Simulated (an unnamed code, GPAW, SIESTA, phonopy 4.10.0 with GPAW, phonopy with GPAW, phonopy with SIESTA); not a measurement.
# Bismuth (R-3m): zone-centre modes from displaced atoms

Is this structure of Bismuth (R-3m) stable at the zone centre, and do the programs agree?

Main program and level: unnamed code; DFT PBE, scalar-relativistic, plane waves, PAW (first level).

The experiments to compare with:

“The Crystalline Structure of Thin Bismuth Layers Grown on Silicon (111) Substrates” (2022, pmc:9323643) quotes from earlier work for Bi, rhombohedral (rhombohedral powder, earlier literature): Raman mode (Eg) 69 cm⁻¹ [literature value for powder, quoted for comparison]; Raman mode (A1g) 94.5 cm⁻¹ [literature value for powder, quoted for comparison; the paper's table prints 94].

Report form: the programs' logs are mostly left out.

The database entry behind the starting cell lists a temperature near 78 K, so it need not match the best structure at ambient conditions.

## (1) The structure

It takes space group R-3m (No. 166, trigonal). Conventional cell: a = 4.535 Å, b = 4.535 Å, c = 11.814 Å, α = 90.00°, β = 90.00°, γ = 120.00°. Bi has 3 Bi at 3.06 Å nearest.

Structure file:

```cif
data_structure
_symmetry_space_group_name_H-M 'P 1'
_symmetry_Int_Tables_number 1
_cell_length_a 4.7290
_cell_length_b 4.7290
_cell_length_c 4.7290
_cell_angle_alpha 57.304
_cell_angle_beta 57.304
_cell_angle_gamma 57.304
_cell_volume 70.14
loop_
_atom_site_label
_atom_site_type_symbol
_atom_site_fract_x
_atom_site_fract_y
_atom_site_fract_z
_atom_site_occupancy
Bi1 Bi 0.23400 0.23400 0.23400 1
Bi2 Bi 0.76600 0.76600 0.76600 1
```

## (2) A first look

A cheap run with smearing and empty bands tells whether the crystal has a gap, which sets the smearing width and the k meshes later on.

Contents of input.yaml:

```yaml
crystal:
  lattice:
    - [2.2675, 1.30914174, 3.938]
    - [-2.2675, 1.30914174, 3.938]
    - [0.0, -2.61828347, 3.938]
  atoms:
    - { symbol: Bi, position: [0.234, 0.234, 0.234] }
    - { symbol: Bi, position: [0.766, 0.766, 0.766] }
kpoints:
  mp_grid: { grid: [6, 6, 6] }
hamiltonian:
  xc: pbe
scf:
  occupations: { method: gaussian, width: 0.1 }
output:
  forces: true
  stress: true
  eigenvalues: true
```

On the command line:

```sh
$ dft run input.yaml --threads 4 --pin off --max-ram 17408MiB --backend cpu --events-out ev --progress --plain --runs-dir out
```

The job ended after 1.3 s (4 threads of Arm Neoverse V1, shared host; peak memory 0.34 GiB; 3.2 s of CPU time).

Worked out from the results:

```yaml
pressure: 2.155 GPa
volume_per_atom: 35.07 Å³
gap_on_the_k_mesh: 0 eV
```

No gap opens on this mesh, so smearing is kept; the start stands at 2.2 GPa.

## (3) Relaxation

Harmonic phonons need atoms free of forces, and the cell at zero pressure is wanted, so the reference level first brings cell and atoms to rest.

input.yaml, the sections that differ from step 2:

```yaml
kpoints:
  mp_grid: { grid: [12, 12, 12] }
output:
  forces: true
  stress: true
  eigenvalues: true
  write_density: true
  write_potential: true
  elf: true
  volumetric_format: npy
relax:
  adjacent_minimum: "off"
  f_tol: 0.005
  max_steps: 80
  cell: { stress_tol: 0.05 }
# crystal, hamiltonian, scf: as in step 2
```

Run time: 32 s. Hardware: 4 threads; peak memory 0.54 GiB.

Relaxation path:

| step | energy less that of the first step (eV) | largest force component (eV/Å) | pressure (GPa) | volume (Å³) |
| --- | --- | --- | --- | --- |
| 1 | 0.0000 | 0.2237 | 2.22 | 70.14 |
| 2 | -0.0092 | 0.2624 | -1.18 | 74.79 |
| 3 | -0.0213 | 0.0558 | -0.03 | 73.21 |
| 4 | -0.0220 | 0.0228 | 0.10 | 73.18 |
| 5 | -0.0226 | 0.0052 | 0.04 | 73.59 |
| 6 | -0.0227 | 0.0027 | 0.01 | 73.74 |
| 7* | -0.0232 | 0.0028 | 0.01 | 73.74 |

Relaxation steps marked * repeat the geometry before them on a plane-wave basis chosen anew for their cell, so energy and pressure can jump there.

The run keeps the 12 symmetry operations that it works with, so distortions that break them were not tested.

| conventional cell, symmetrised | before | after | change |
| --- | --- | --- | --- |
| a (Å) | 4.535 | 4.582 | +1.0 % |
| b (Å) | 4.535 | 4.582 | +1.0 % |
| c (Å) | 11.814 | 12.169 | +3.0 % |
| volume (Å³/atom) | 35.07 | 36.87 | +5.1 % |

Final coordinates:

```cif
data_structure
_symmetry_space_group_name_H-M 'P 1'
_symmetry_Int_Tables_number 1
_cell_length_a 4.8426
_cell_length_b 4.8426
_cell_length_c 4.8426
_cell_angle_alpha 56.467
_cell_angle_beta 56.467
_cell_angle_gamma 56.467
_cell_volume 73.74
loop_
_atom_site_label
_atom_site_type_symbol
_atom_site_fract_x
_atom_site_fract_y
_atom_site_fract_z
_atom_site_occupancy
Bi1 Bi 0.23367 0.23367 0.23367 1
Bi2 Bi 0.76633 0.76633 0.76633 1
```

Numbers from this step:

| Property | Result |
| --- | --- |
| pressure | 0.007049 GPa |
| volume per atom | 36.87 Å³ |

## (4) Tight relaxation

Linear response wants forces and stress near zero, so the relaxation is tightened. Mesh or smearing change with it, which can move the cell a little.

Contents of input.yaml:

```yaml
crystal:
  lattice:
    - [2.2909012277, 1.3226524422, 4.0562873931]
    - [-2.2909012277, 1.3226524422, 4.0562873931]
    - [0.0, -2.6453048792, 4.0562873947]
  atoms:
    - { symbol: Bi, position: [0.2336683406, 0.2336683406, 0.2336683406] }
    - { symbol: Bi, position: [0.7663316594, 0.7663316594, 0.7663316594] }
kpoints:
  mp_grid: { grid: [12, 12, 12] }
hamiltonian:
  xc: pbe
scf:
  occupations: { method: methfessel_paxton, width: 0.15 }
output:
  forces: true
  stress: true
  eigenvalues: true
relax:
  adjacent_minimum: "off"
  f_tol: 0.001
  max_steps: 60
  cell: { stress_tol: 0.01 }
```

It took 17 s on 4 threads; peak memory 0.54 GiB.

Little changed from the start: no atom moved by 0.005 Å and no cell edge by 0.1 %.

Worked out from the results:

* pressure: -2.32e-4 GPa
* volume per atom: 36.88 Å³

The pressure is down to 2.3e-4 GPa, small enough for phonons.

## (5) Linear response in the unnamed code

Linear response needs no supercell and no finite shift, so it serves as the reference.

Contents of input.yaml:

```yaml
crystal:
  lattice:
    - [2.2912478337, 1.3228525552, 4.0562052033]
    - [-2.2912478337, 1.3228525552, 4.0562052033]
    - [0.0, -2.6457051054, 4.056205205]
  atoms:
    - { symbol: Bi, position: [0.2336315235, 0.2336315235, 0.2336315235] }
    - { symbol: Bi, position: [0.7663684765, 0.7663684765, 0.7663684765] }
kpoints:
  mp_grid: { grid: [12, 12, 12] }
hamiltonian:
  xc: pbe
scf:
  occupations: { method: fermi_dirac, width: 0.1 }
output:
  eigenvalues: true
phonons:
  method: dfpt
```

Run time: 66 s. Hardware: 4 threads; peak memory 2.2 GiB.

Numbers from this step:

```yaml
sum_rule_residual_before_enforcement: 5.54e-5 eV/Å²
highest_optical_zone_centre_mode_no_lo_to_term: 100.9 cm⁻¹
lowest_optical_zone_centre_mode: 74.57 cm⁻¹
```

No LO-TO term; unit eigenvectors of the mass-weighted matrix. Modes at Γ:

| mode | frequency (cm⁻¹) |
| --- | --- |
| 1 | 0.0 |
| 2 | 0.0 |
| 3 | 0.0 |
| 4 | 74.6 |
| 5 | 74.6 |
| 6 | 100.9 |

Displacements in mode 5 (74.6 cm⁻¹), the largest set to 1:
```
Bi1  0.00 -1.00  0.00
Bi2  0.00  1.00  0.00
```

Displacements in mode 6 (100.9 cm⁻¹), the largest set to 1:
```
Bi1  0.00  0.00 -1.00
Bi2  0.00  0.00  1.00
```

The lowest optical mode at Γ lies at 75 cm⁻¹.

## (6) The level's own cell, GPAW PBE

A level has its own equilibrium cell, which is sought here; levels that aren't relaxed below take the first one's cell. Plane waves don't move with the atoms and converge with the cutoff; the PAW setups add fixed atomic parts.

This step: DFT PBE, scalar-relativistic, plane waves, GPAW PAW setups (GPAW 26.7.0).

Contents of relax.py:

```python
import os
import numpy as np
from ase.io import read, write
from gpaw import GPAW, PW, FermiDirac
from ase.constraints import FixSymmetry
from ase.optimize import BFGS
from ase.filters import FrechetCellFilter

def calculator(label):
    return GPAW(mode=PW(650), xc='PBE', kpts={'size': (12, 12, 12), 'gamma': True}, occupations=FermiDirac(0.1),
                convergence={'forces': 1e-4, 'density': 1e-7}, maxiter=200, txt=label + '.txt')

atoms = read('POSCAR')
atoms.set_constraint(FixSymmetry(atoms, symprec=1e-3))
atoms.calc = calculator('relax')
opt = BFGS(FrechetCellFilter(atoms), trajectory='relax.traj')
if not opt.run(fmax=0.002, steps=80):
    raise RuntimeError('relaxation not converged')
print('cell', atoms.cell.cellpar().round(4), 'volume per atom', round(atoms.get_volume() / len(atoms), 4))
```

Contents of POSCAR:

```
Bi
 1.0000000000000000
     2.2912478336730042    1.3228525552356969    4.0562052033075409
    -2.2912478336730042    1.3228525552356969    4.0562052033075409
     0.0000000000000000   -2.6457051054180702    4.0562052049555843
 Bi 
   2
Direct
  0.2336315235349868  0.2336315235349869  0.2336315235349868
  0.7663684764650129  0.7663684764650132  0.7663684764650134
```

On the command line:

```sh
$ mpirun -n 4 gpaw python relax.py
```

Little changed from the start: no atom moved by 0.005 Å and no cell edge by 0.1 %.

Worked out from the results:

```
volume per atom : 36.81 Å³
```

Its volume is 0.2 % below that of the first level. The cutoff is raised for this step, since the stress converges more slowly than the forces and a low one would shrink the cell.

## (7) Forces on displaced atoms, GPAW PBE (own cell)

At the zone centre all cells move alike, so single atoms of the unit cell are moved, by 0.02 Å along the few directions that symmetry leaves unlike.

Contents of forces.py:

```python
import os
import numpy as np
from ase.io import read, write
from gpaw import GPAW, PW, FermiDirac
from glob import glob
from ase.parallel import parprint, world

def calculator(label):
    return GPAW(mode=PW(500), xc='PBE', kpts={'size': (12, 12, 12), 'gamma': True}, occupations=FermiDirac(0.1),
                convergence={'forces': 1e-4, 'density': 1e-7}, maxiter=200, txt=label + '.txt')

forces = []
for name in sorted(glob('POSCAR-*')):
    atoms = read(name, format='vasp')
    atoms.calc = calculator(name.replace('POSCAR', 'disp'))
    forces.append(atoms.get_forces())
    parprint(name, 'energy', round(atoms.get_potential_energy(), 6), 'eV  largest force', round(float(abs(forces[-1]).max()), 5), 'eV/A', flush=True)
if world.rank == 0:
    np.save('forces.npy', np.array(forces))
```

Contents of POSCAR:

```
Bi
 1.0000000000000000
     2.2893596161670895    1.3217623906659266    4.0550164999999998
    -2.2893596161670886    1.3217623906659277    4.0550164999999989
     0.0000000000000000   -2.6435247813318545    4.0550164999999989
 Bi 
   2
Direct
  0.2336878000000001  0.2336878000000000  0.2336878000000000
  0.7663121999999998  0.7663121999999998  0.7663122000000000
```

Contents of displace.py:

```python
import phonopy
from phonopy.interface.calculator import read_crystal_structure, write_supercells_with_displacements

cell, info = read_crystal_structure('POSCAR', interface_mode='vasp')
ph = phonopy.Phonopy(cell, supercell_matrix=[1, 1, 1], primitive_matrix='P')
ph.generate_displacements(distance=0.02)
write_supercells_with_displacements('vasp', ph.supercell, ph.supercells_with_displacements)
ph.save('phonopy_disp.yaml')
print(len(ph.supercells_with_displacements), 'displaced supercells of', len(ph.supercell), 'atoms')
```

On the command line:

```sh
$ python displace.py
$ mpirun -n 4 gpaw python forces.py
```

Worked out from the results:

- net force left over, by displaced cell: 0, 0 eV/Å

The largest force components lie between 0.063 and 0.069 eV/Å.

## (8) From forces to phonons, GPAW PBE (own cell)

Forces over shifts give the constants, symmetry fills in the rest, and the drift of the forces is removed so that the acoustic modes vanish at Γ.

Contents of phonons.py:

```python
import numpy as np
import phonopy

ph = phonopy.load('phonopy_disp.yaml', produce_fc=False, is_nac=False)
f = np.load('forces.npy')
ph.forces = f - f.mean(axis=1, keepdims=True)
ph.produce_force_constants()
ph.symmetrize_force_constants()
ph.run_qpoints([[0, 0, 0]])
print('THz', np.round(ph.qpoints.frequencies[0], 3))
ph.set_irreps([0, 0, 0], degeneracy_tolerance=0.05)
ph.show_irreps()
```

On the command line:

```sh
$ python phonons.py
```

Numbers from this step:

```
highest optical zone-centre mode (no LO-TO term) : 101.1 cm⁻¹
lowest optical zone-centre mode                  : 74.56 cm⁻¹
```

No LO-TO term; unit eigenvectors of the mass-weighted matrix. Modes at Γ:

| mode | frequency (cm⁻¹) |
| --- | --- |
| 1 | 0.0 |
| 2 | 0.0 |
| 3 | 0.0 |
| 4 | 74.6 |
| 5 | 74.6 |
| 6 | 101.1 |

The highest optical mode goes from 100.9 cm⁻¹ in the first level to 101.1 cm⁻¹, in a cell 0.2 % smaller.

## (9) The two compared: unnamed-code PBE and GPAW PBE 500 (own cell)

Modes are matched by rank at each shared wavevector, so modes of unlike symmetry can be paired where their order differs.

Numbers from this step:

| Quantity | Value |
| --- | --- |
| root-mean-square difference | 0.13 cm⁻¹ |
| largest difference | 0.22 cm⁻¹ |

Mode numbers are those of the first run; the acoustic modes at Γ are left out. Frequencies side by side, by row:

| q (reciprocal lattice) | mode | unnamed-code PBE (cm⁻¹) | GPAW PBE 500 (own cell) (cm⁻¹) |
| --- | --- | --- | --- |
| 0 0 0 | 4 | 74.57 | 74.56 |
| 0 0 0 | 5 | 74.57 | 74.56 |
| 0 0 0 | 6 | 100.9 | 101.1 |

The largest difference on the solved modes is 0.22 cm⁻¹, 0.22 % of the first level's highest frequency.

## (10) Atoms to rest in the given cell, GPAW PBE szp(dzp)

The cell is kept, and the atoms are brought to rest at this level, so that the force constants belong to its own geometry. Atomic orbitals (szp(dzp)) on a grid make a smaller and less complete basis than plane waves.

This step: DFT PBE, scalar-relativistic, numerical atomic orbitals (szp(dzp)), GPAW PAW setups (GPAW 26.7.0).

Contents of relax.py:

```python
import os
import numpy as np
from ase.io import read, write
from gpaw import GPAW, FermiDirac
from ase.constraints import FixSymmetry
from ase.optimize import BFGS

def calculator(label):
    return GPAW(mode='lcao', basis='szp(dzp)', h=0.14, xc='PBE', kpts={'size': (12, 12, 12), 'gamma': True},
                occupations=FermiDirac(0.1), convergence={'density': 1e-7}, maxiter=200, txt=label + '.txt')

atoms = read('POSCAR')
atoms.set_constraint(FixSymmetry(atoms, symprec=1e-3))
atoms.calc = calculator('relax')
opt = BFGS(atoms, trajectory='relax.traj')
if not opt.run(fmax=0.002, steps=80):
    raise RuntimeError('relaxation not converged')
print('cell', atoms.cell.cellpar().round(4), 'volume per atom', round(atoms.get_volume() / len(atoms), 4))
```

Contents of POSCAR:

```
Bi
 1.0000000000000000
     2.2912478336730042    1.3228525552356969    4.0562052033075409
    -2.2912478336730042    1.3228525552356969    4.0562052033075409
     0.0000000000000000   -2.6457051054180702    4.0562052049555843
 Bi 
   2
Direct
  0.2336315235349868  0.2336315235349869  0.2336315235349868
  0.7663684764650129  0.7663684764650132  0.7663684764650134
```

On the command line:

```sh
$ mpirun -n 4 gpaw python relax.py
```

The steps of the relaxation:

| step | energy less that of the first step (eV) | largest force (eV/Å) |
| --- | --- | --- |
| 1 | 0.0000 | 0.1395 |
| 2 | -0.0005 | 0.1206 |
| 3 | -0.0021 | 0.0053 |
| 4 | -0.0021 | 0.0002 |

The atoms that moved most (Å):

| atom | dx | dy | dz | length |
| --- | --- | --- | --- | --- |
| Bi1 | 0.000 | 0.000 | 0.015 | 0.015 |
| Bi2 | 0.000 | 0.000 | -0.015 | 0.015 |

The relaxed structure:

```xyz
2
Lattice="2.2912 1.3229 4.0562 -2.2912 1.3229 4.0562 0.0000 -2.6457 4.0562" Properties=species:S:1:pos:R:3 pbc="T T T"
Bi    0.0000    0.0000    2.8582
Bi    0.0000    0.0000    9.3104
```

Numbers from this step:

* volume per atom: 36.88 Å³

The free energy falls by 1.1 meV an atom, and the optimiser's largest gradient ends at 1.7e-4 eV/Å.

## (11) Displaced cells, GPAW PBE szp(dzp)

Edit forces.py of step 7 so:

```diff
@@ -3,3 +3,3 @@
 from ase.io import read, write
-from gpaw import GPAW, PW, FermiDirac
+from gpaw import GPAW, FermiDirac
 from glob import glob
@@ -8,4 +8,4 @@
 def calculator(label):
-    return GPAW(mode=PW(500), xc='PBE', kpts={'size': (12, 12, 12), 'gamma': True}, occupations=FermiDirac(0.1),
-                convergence={'forces': 1e-4, 'density': 1e-7}, maxiter=200, txt=label + '.txt')
+    return GPAW(mode='lcao', basis='szp(dzp)', h=0.14, xc='PBE', kpts={'size': (12, 12, 12), 'gamma': True},
+                occupations=FermiDirac(0.1), convergence={'density': 1e-7}, maxiter=200, txt=label + '.txt')
```

Contents of POSCAR:

```
Bi
 1.0000000000000000
     2.2912478281947810    1.3228525670550693    4.0562051945644901
    -2.2912478281947819    1.3228525670550695    4.0562051945644901
     0.0000000000000000   -2.6457050841101388    4.0562052108710187
 Bi 
   2
Direct
  0.2348862000000000  0.2348862000000000  0.2348862000000000
  0.7651138000000000  0.7651138000000000  0.7651138000000000
```

displace.py is that of step 7.

On the command line:

```sh
$ python displace.py
$ mpirun -n 4 gpaw python forces.py
```

Numbers from this step:

```yaml
net_force_left_over_by_displaced_cell: 0.00111, 4.00e-4 eV/Å
```

The largest force components lie between 0.070 and 0.076 eV/Å.

## (12) Force constants by phonopy, GPAW PBE szp(dzp)

phonons.py is that of step 8.

On the command line:

```sh
$ python phonons.py
```

Worked out from the results:

```
highest optical zone-centre mode (no LO-TO term) : 106.6 cm⁻¹
lowest optical zone-centre mode                  : 79.9 cm⁻¹
```

No LO-TO term; unit eigenvectors of the mass-weighted matrix. Modes at Γ:

| mode | frequency (cm⁻¹) |
| --- | --- |
| 1 | 0.0 |
| 2 | 0.0 |
| 3 | 0.0 |
| 4 | 79.9 |
| 5 | 79.9 |
| 6 | 106.6 |

The highest optical mode goes from 101 cm⁻¹ in the first level to 107 cm⁻¹ in the same cell.

## (13) Side by side: unnamed-code PBE and GPAW PBE szp(dzp)

Modes are paired by rank here, not by symmetry.

Numbers from this step:

* root-mean-square difference: 5.47 cm⁻¹
* largest difference: 5.73 cm⁻¹

Mode numbers are those of the first run; the acoustic modes at Γ are left out. Frequencies side by side, by row:

| q (reciprocal lattice) | mode | unnamed-code PBE (cm⁻¹) | GPAW PBE szp(dzp) (cm⁻¹) |
| --- | --- | --- | --- |
| 0 0 0 | 4 | 74.57 | 79.9 |
| 0 0 0 | 5 | 74.57 | 79.9 |
| 0 0 0 | 6 | 100.9 | 106.6 |

The largest difference on the solved modes is 5.7 cm⁻¹, 5.7 % of the first level's highest frequency, between 101 and 107 cm⁻¹ as paired by rank.

## (14) The ladder

Results are set side by side.

Optical modes at the zone centre, no LO-TO term. Levels:

| level | volume (Å³/atom) | highest (cm⁻¹) | median (cm⁻¹) | lowest optical (cm⁻¹) | imaginary modes | CPU time (s) |
| --- | --- | --- | --- | --- | --- | --- |
| unnamed-code PBE | 36.88 | 100.9 | 74.6 | 74.6 | 0 | 247.8 |
| GPAW PBE 500 (own cell) | 36.81 | 101.1 | 74.6 | 74.6 | 0 | – |
| GPAW PBE szp(dzp) | 36.88 | 106.6 | 79.9 | 79.9 | 0 | – |

The highest mode spans 100.9 to 106.6 cm⁻¹ over the rows.

## (15) Outcome

| Property | Result |
| --- | --- |
| space group after relaxation | R-3m |
| volume per atom | 36.9 Å³ |
| highest and lowest optical mode, unnamed-code PBE | 101 and 75 cm⁻¹ |
| highest and lowest optical mode, GPAW PBE 500 (own cell) | 101 and 75 cm⁻¹ |
| highest and lowest optical mode, GPAW PBE szp(dzp) | 107 and 80 cm⁻¹ |
| highest optical zone-centre mode (no LO-TO term) (first level) | 100.9 cm⁻¹ |

**Reading.** With unnamed-code PBE the optical modes of Bismuth at the zone centre run from 75 to 101 cm⁻¹, so it is stable at Γ. In the first level's cell, GPAW PBE szp(dzp) misses unnamed-code PBE by 5.4 % of its highest frequency (root mean square). Each in its own relaxed cell, GPAW PBE 500 misses unnamed-code PBE by 0.13 % of its highest frequency (root mean square). GPAW PBE 500 (own cell) and GPAW PBE szp(dzp) stand 5.4 % apart by the same measure. Where modes are paired by rank, a crossing of modes can hide larger changes than these shares show. Run on this crystal but set aside and not shown: SIESTA PBE DZP (a faulty published potential; it missed the first level by 0.75 % in the root mean square). No row of the table has an imaginary mode at the zone centre; other wavevectors were not solved. Left out of this account: PBE with numerical atomic orbitals (DZP), PseudoDojo NC converted to PSML, since a potential file or the pair correction is known to be faulty here. What is said of the levels holds for those shown. These are harmonic frequencies at zero temperature: anharmonic shifts and linewidths and thermal expansion are left out. Spin-orbit coupling is left out, which can matter for the heavy elements here. In a metal the frequencies hang on the k mesh and the smearing, most of all near Kohn anomalies. The electrons are smeared by 0.1 eV in the forces, which acts like an electron temperature; in a metal or semimetal, modes can move by several per cent with it and with the k mesh.

Calculation against experiment:

| quantity | measured | PBE |
| --- | --- | --- |
| Raman mode, Eg (cm⁻¹) | 69 | 75 (+8.1 %) |
| Raman mode, A1g (cm⁻¹) | 94.5 | 101 (+6.8 %) |

Measured values from pmc:9323643 (2022).

**Verdict.** The Raman mode is off by +8.1 %: a clear miss. The Raman mode is off by +6.8 %: fair agreement. The grades are ours: good and fair within 3 and 7 % for the Raman mode. For Raman mode the calculation has a static lattice, without zero-point motion or thermal expansion.

[Host names and launcher messages were left out of these logs when they were recorded.]

[Logs are printed without paths, hosts, clocks, repeated set-up lines and the standing remarks that a program may print on its own settings, such as how far it seeks lower states.]

[Hosts, paths, dates, database ids (printed as entryN), source tags and the programs' standing remarks are cut or masked in the printed files.]
